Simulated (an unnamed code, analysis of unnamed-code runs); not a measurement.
# V_O (site 2) in Li3VO4 (Pmn2_1): configuration coordinates and capture (+1/0), part 2 of 3

Aim: the energy curves of two charge states of V_O (site 2) in Li3VO4 (Pmn2_1) along the line between their structures, and what follows for transitions and capture. Model: a cell of 64 host atoms with 1 O taken out, both states relaxed beforehand.

unnamed code; plane-wave PAW DFT, r2SCAN; two charge states of a defect supercell on the line between their minima, with what follows for optical transitions and capture.

So far. Step 3 (Points between and beyond the minima): On a common scale the upper curve is charge +1 with an electron at the conduction bottom, so its minimum is set 1.39 eV (gap less level) over that of charge 0. Step 4 (Configuration-coordinate diagram): ΔQ = 1.739 amu½ Å, ΔR = 0.592 Å, so the mode's mass is 8.6 amu. Point groups read at 0.1 Å tolerance: m (lower state), m (upper state).

### Step 5. Vertical changes of charge, corrected

Level of this step: place-levels on r2SCAN runs: charge-transition levels and formation energies with image-charge correction and potential alignment at the atomic sites (unnamed code).

In an optical transition the ions can't follow, so only the electrons screen the change of charge; place-levels corrects the end points with that in mind.

cc1.vertical.yaml

```yaml
host:
  run: host.point.run
  levels_from: { run: edges.point.run }
states: [qp1_M1.point.run, q0.point.run]
geometry_from:
  qp1_M1.point.run: qp1_M1.relax_smeared.run
  q0.point.run: q0.relax_smeared.run
  host.point.run: host.relax.run
  cc1.qp1_M1.l1.run: qp1_M1.relax_smeared.run
  cc1.q0.l0.run: q0.relax_smeared.run
chemical_potentials:
  O:
    energy: -565.983079
    dataset: "<sha256 of the dataset>"
epsilon: [3.25, 3.13, 3.33]
static_epsilon: [6.65, 6.29, 7.7]
vertical:
  - { from: cc1.qp1_M1.l1.run, to: cc1.q0.l1.run, alignment: { sites: { defect_position: [0.370267, 0.554611, 0.315656] } } }
  - { from: cc1.q0.l0.run, to: cc1.qp1_M1.l0.run, alignment: { sites: { defect_position: [0.370267, 0.554611, 0.315656] } } }
```

Launch:

```bash
dft place-levels cc1.vertical.yaml -- --threads 4 --pin off --max-ram 7536MiB
```

Numbers of over 12 decimals in the logs are rounded to 6 here.

The log of the run:

```text
[...]
(+1/0) 3.065 eV above the valence edge, 1.385 eV under the conduction edge
formation energy of charge +1: +2.694 eV with the Fermi level at the valence edge
formation energy of charge 0: +5.759 eV with the Fermi level at the valence edge
vertical +1 to 0: -0.621 eV against the conduction edge, +3.830 eV against the valence edge
  from vertical[0].from (cc1.qp1_M1.l1.run) to vertical[0].to (cc1.q0.l1.run): correction +0.162 eV (with +0.000 eV of the moments' energy among images, +0.071 omitted), at epsilon [3.25, 3.13, 3.33], the first's at [6.65, 6.29, 7.7]; [...]
  one-particle level at charge +1: +3.056 eV over the valence edge, correction -0.515 eV
  of that level: its mesh has one k-point along a cell vector, or a list of points, so that it can be tenths of an eV off: output.eigenstates.nscf_kmesh removes part of the error, and two divisions an axis in kpoints.mp_grid remove most of it
  one-particle level at charge 0: +4.503 eV over the valence edge, correction +0.838 eV
[...]
charge 0: +0.000 eV for its dipole among its images, +0.000 omitted
  of states[0] (qp1_M1.point.run): how wide its charge is, is not read beside other atoms or cores, and a band state would take no correction. [...]
  of states[1] (q0.point.run): its only k-point is the zone centre, where a defect's energies can be off by tenths of an eV or more: see "From the zone centre to a mesh" in the quickstart
  of vertical[0].from (cc1.qp1_M1.l1.run): its only k-point is the zone centre, where a defect's energies can be off by tenths of an eV or more: see "From the zone centre to a mesh" in the quickstart; [...]
  of vertical[0].to (cc1.q0.l1.run): its only k-point is the zone centre, where a defect's energies can be off by tenths of an eV or more: see "From the zone centre to a mesh" in the quickstart
  of vertical[1].from (cc1.q0.l0.run): its only k-point is the zone centre, where a defect's energies can be off by tenths of an eV or more: see "From the zone centre to a mesh" in the quickstart
  of vertical[1].to (cc1.qp1_M1.l0.run): its only k-point is the zone centre, where a defect's energies can be off by tenths of an eV or more: see "From the zone centre to a mesh" in the quickstart; [...]
```

It took 0.31 s on 4 threads of Intel Xeon Platinum 8488C (Sapphire Rapids), shared host.

Vertical changes of charge, corrected (eV). The first two columns give the cost with the electron taken from or given to that edge; the vertical level is the first column, with its sign turned where an electron leaves. One-particle levels count from the valence top, with their correction in brackets; a star marks one that the program finds not clear of the host's bands.

```tsv
charges	cost, electron at the valence top	cost, electron at the conduction bottom	correction	one-particle level, first charge	second charge
+1 to 0	3.83	-0.62	0.16	3.06 (-0.51)	4.50 (+0.84) *
0 to +1	-2.21	2.24	0.58	3.08 (+0.13)	1.36 (-1.29)
```

### Step 6. Orbitals for the electron–phonon coupling

The coupling needs overlaps of orbitals at neighbouring structures, which the program takes from norm-conserving runs with a tight threshold. They are made at the minimum of charge 0, the less charged state, and at four steps along the line, two short and two twice as long. The cutoff is set under the files' recommended 1290 eV to save time; its effect on the coupling is not tested here.

The input cc1.nc0/input.yaml has the atoms of cc1.q0.l0/input.yaml; these sections differ:

```yaml
crystal:
  symmetry: { detect: false }
basis:
  xc_grid: 2
  ecutwfc: 820
hamiltonian:
  xc: r2scan
  pseudopotentials: { kind: nc }
scf:
  occupations: { method: fermi_dirac, width: 0.01 }
  max_iter: 120
  lower_state_search: "off"
  n_extra_bands: 69
  convergence: { dr2_threshold: "1.0e-12 eV" }
output:
  orbitals: { bands: [v30, c30], seedname: "../cc1.nc0" }
  eigenstates: { localisation: true }
checkpoint:
  write: "../cc1.nc0.run"
  compress: false
  write_wavefunctions: true
  write_every: 100000
```

Left out against it: crystal.host.

Launch:

```bash
dft run input.yaml --threads 4 --pin off --max-ram 7536MiB --backend cpu --events-out ev --progress --plain --runs-dir out
```

The log of the run:

```text
[...]
Warning: basis.ecutwfc = 820 eV is below the records' recommended 1290 eV, and the density's cutoff is lower with it unless basis.ecutrho_ratio is high enough to keep the records' density cutoff: compare with a run at a higher cutoff
[...]
Crystal: 63 atoms, lattice volume = 669.959 Å³
Basis set: ecut = 820 eV, 35807 PW (Γ), exchange–correlation on 192×192×192 points (8 copies of the dense FFT grid, shifted against one another)
Bands: 250, of which v1, the nominal top of the filled ones, is band 181 counted from 1 (180 counted from 0)
Symmetry: 1 space group operations
k-points: 1
[...]
SCF iter   1: F=-36477.564282 eV  HF=-36505.480027 eV  |F-HF|=2.79e1  |Δ(HF+E_count)|=         —  Δρ=8.41e-2  dr2=4.54e1  dr2_τ=3.13e1  ethr=3.10e-3  ⟨swp⟩=7.0  Hψ=1242  notcnv=0  defer=48
[...]
SCF iter  26: F=-36501.956327 eV  HF=-36501.956327 eV  |F-HF|=1.46e-11  |Δ(HF+E_count)|=  7.28e-12  Δρ=6.12e-9  dr2=3.09e-13  dr2_τ=6.38e-13  ethr=1.00e-12  ⟨swp⟩=3.0  Hψ=506  notcnv=0
Converged-ψ floor refinement (derivative, response, wavefunction or occupation consumer): ⟨swp⟩=10.0  Hψ=878  notcnv=0
SCF 1 converged in 26 iterations: F = -36501.956327 eV  dr2 = 3.09e-13
SCF converged after 26 iterations
Free energy (F): -36501.956327 eV
[...]
Internal energy: -36501.956327 eV  (E = F + TS)
E sigma→0 (E₀):  -36501.956327 eV
Fermi energy:    6.452884 eV
[...]
--- Band table (eV) ---
[...]
```

The job ended after 29 s (4 threads; peak memory 2 GiB).

Levels next to the filling edge (bands from 0):

```tsv
spin	band	energy (eV)	occupation	spread over (atoms)
both	175	2.449	2.00	18.3
both	176	2.491	2.00	16.0
both	177	2.529	2.00	19.0
both	178	2.539	2.00	28.8
both	179	2.591	2.00	15.0
both	180	5.739	2.00	2.6
both	181	7.173	0.00	10.6
both	182	7.176	0.00	8.5
both	183	7.224	0.00	8.4
both	184	7.231	0.00	7.7
both	185	7.231	0.00	8.8
```

The displaced runs:

```tsv
Q (amu½ Å)	outcome	energy less the first (meV)	time
-0.0901	converged	0.29	21 s
-0.0450	converged	-0.19	20 s
0.0450	converged	0.83	20 s
0.0901	converged	2.30	23 s
```

### Step 7. The coupling

The slope of the matrix element between the defect level and the band-edge states, along the line, is the coupling that drives capture.

cc1.yaml

```yaml
reference: cc1.nc0.orbitals
displaced: [cc1.nc1.orbitals, cc1.nc2.orbitals, cc1.nc3.orbitals, cc1.nc4.orbitals]
states: [v8, c8]
```

Launch:

```bash
dft overlap-orbitals cc1.yaml
```

The log of the run:

```text
5 exports of 60 bands, 1 k-points, 1 spin channels
  cc1.nc1.orbitals: displacement 0.0307 Å, of one atom 0.0200 Å at most, of the centre of mass 0.0000 Å (removed); Q -0.09007 amu^1/2 Å
[...]
electron–phonon couplings W at the reference, in eV/(amu^1/2 Å), by a polynomial of degree 3 in Q (geometries fitted: 4); the fit error is an estimate, the difference from a quadratic fit; collinearity error 7.1e-8
k-point 0 (0.0000, 0.0000, 0.0000)
  state  energy (eV)  occupation  completeness       dE/dQ
  v8          2.4182      2.0000      0.999972    -0.04110
  v7          2.4486      2.0000      0.999955    -0.03932
  v6          2.4493      2.0000      0.999960     0.01224
  v5          2.4907      2.0000      0.999982    -0.07414
  v4          2.5291      2.0000      0.999981    -0.00221
  v3          2.5392      2.0000      0.999958    -0.05494
  v2          2.5912      2.0000      0.999978     0.09292
  v1          5.7385      2.0000      0.999973     0.51791
  c1          7.1727      0.0000      0.999977    -0.02511
  c2          7.1762      0.0000      0.999964    -0.05266
  c3          7.2241      0.0000      0.999986    -0.02021
  c4          7.2308      0.0000      0.999990    -0.03811
  c5          7.2310      0.0000      0.999972    -0.06995
  c6          7.2617      0.0000      0.999964    -0.04682
  c7          7.2843      0.0000      0.999959    -0.03863
  c8          7.3099      0.0000      0.999982    -0.04908
  pair         difference (eV)         |W| |W corrected|   fit error   |W| (eV per Å of the norm)  derivative coupling of corrected W (1/(amu^1/2 Å))
  v6 v2                 0.1419    0.112548      0.112548    0.000021                     0.330526             0.793331
[...]
v1 c1                 1.4342    0.049188      0.049276    0.000004                     0.144454             0.034358
[...]
c4 c8                 0.0790    0.015019      0.015021    0.000003                     0.044108             0.190055
[...]
largest fit error between levels: 0.000021 eV/(amu^1/2 Å)
written to cc1.orbital_overlaps
```

The job ended after 0.17 s (4 threads).

W = d⟨defect|H|band⟩/dQ in eV amu⁻½ Å⁻¹, root mean square over the states named: the first spread-out states under and over the defect level, with partners within 0.06 eV, five at most; they need not be the host's band edges:

```tsv
carrier	spin	defect level	edge states	|W|	|W| with the projectors' correction	fit error	slope of the defect level (same unit)
hole	both	v1	v2 v3	0.00574	0.00526	1.1e-6	0.518
electron	both	v1	c1 c2 c3 c4 c5	0.0252	0.0253	2.4e-6	0.518
```

The largest couplings of the defect level to single states of the window: c1 (+1.43 eV) 0.049, v7 (-3.29 eV) 0.037, c3 (+1.49 eV) 0.024, c5 (+1.49 eV) 0.013, c6 (+1.52 eV) 0.012.

### Step 8. Masses of the carriers

A charged centre draws or repels the carrier, by a factor that depends on its mass.

masses/input.yaml

```yaml
crystal:
  lattice:
    - [6.2844869007, 0.0, 0.0]
    - [0.0, 5.4121748406, 0.0]
    - [0.0, 0.0, 4.9243215715]
  atoms:
    - { symbol: Li, position: [0.2475163199, 0.6678282701, 0.0097792857] }
    - { symbol: Li, position: [0.2524836801, 0.3321717299, 0.5097792857] }
    - { symbol: Li, position: [0.7475163199, 0.3321717299, 0.5097792857] }
    - { symbol: Li, position: [0.7524836801, 0.6678282701, 0.0097792857] }
    - { symbol: Li, position: [0.5, 0.1674476442, 0.0101505326] }
    - { symbol: Li, position: [0.0, 0.8325523558, 0.5101505326] }
    - { symbol: V, position: [0.0, 0.1697438638, 0.0011075594] }
    - { symbol: V, position: [0.5, 0.8302561362, 0.5011075594] }
    - { symbol: O, position: [0.2247406698, 0.3197694218, 0.1108785873] }
    - { symbol: O, position: [0.0, 0.1725854642, 0.6539996652] }
    - { symbol: O, position: [0.7752593302, 0.3197694218, 0.1108785873] }
    - { symbol: O, position: [0.2752593302, 0.6802305782, 0.6108785873] }
    - { symbol: O, position: [0.7247406698, 0.6802305782, 0.6108785873] }
    - { symbol: O, position: [0.5, 0.1313116892, 0.6092224968] }
    - { symbol: O, position: [0.0, 0.8686883108, 0.1092224968] }
    - { symbol: O, position: [0.5, 0.8274145358, 0.1539996652] }
basis:
  ecutwfc: 500
  xc_grid: 2
hamiltonian:
  xc: r2scan
kpoints:
  mp_grid: { grid: [5, 5, 6] }
scf:
  occupations: { method: fixed }
  n_extra_bands: 6
  self_checks: high
output:
  eigenstates:
    kpoints:
      - [0.0, 0.5, 0.0]
      - [0.03000621, 0.5, 0.0]
      - [-0.03000621, 0.5, 0.0]
      - [0.0, 0.52584123, 0.0]
      - [0.0, 0.47415877, 0.0]
      - [0.0, 0.5, 0.0235119]
      - [0.0, 0.5, -0.0235119]
      - [0.5, 0.0, 0.5]
      - [0.53000621, 0.0, 0.5]
      - [0.46999379, 0.0, 0.5]
      - [0.5, 0.02584123, 0.5]
      - [0.5, -0.02584123, 0.5]
      - [0.5, 0.0, 0.5235119]
      - [0.5, 0.0, 0.4764881]
checkpoint:
  read: "../edges.run"
```

Launch:

```bash
dft run input.yaml --threads 4 --pin off --max-ram 7536MiB --backend cpu --events-out ev --progress --plain --runs-dir out
```

The log of the run:

```text
[...]
Crystal: 16 atoms, lattice volume = 167.490 Å³
Basis set: ecut = 500 eV, 4261 PW (Γ), exchange–correlation on 96×80×72 points (8 copies of the dense FFT grid, shifted against one another)
Bands: 52, of which v1, the nominal top of the filled ones, is band 46 counted from 1 (45 counted from 0)
Symmetry: 4 space group operations
[...]
k-points: 36 of 150 (time reversal used)
[...]
SCF 1 converged in 2 iterations: F = -11633.663840 eV  dr2 = 1.52e-8
[...]
NSCF: frozen V_eff on 14 k-points
SCF converged after 2 iterations
Free energy (F): -11633.663840 eV
[...]
Internal energy: -11633.663840 eV  (E = F + TS)
E sigma→0 (E₀):  -11633.663840 eV
Fermi energy:    2.762295 eV
[...]
--- Band table (eV; the first three rows and the last of 36) ---
[...]
[... further k-points left out ...]
```

It took 9.1 s on 4 threads; peak memory 0.78 GiB; 34 s of CPU time.

Second differences of the edge levels at 0.03 Å⁻¹, averaged as inverse masses over directions and degenerate bands, give 7.38 mₑ for electrons and 2.86 mₑ for holes (no spin–orbit coupling). They enter the Sommerfeld factor and the thermal velocity alone.

(Part 2 of 3 ends here.)

[Logs are printed without paths, hosts, clocks, repeated set-up lines and the standing remarks that a program may print on its own settings, such as how far it seeks lower states.]

[Hosts, paths, dates, database ids (printed as entryN), source tags and the programs' standing remarks are cut or masked in the printed files.]

[For some hosts the program warned that the k-mesh of the response run may be too coarse for force constants and the static dielectric constant; such warnings are not shown here.]
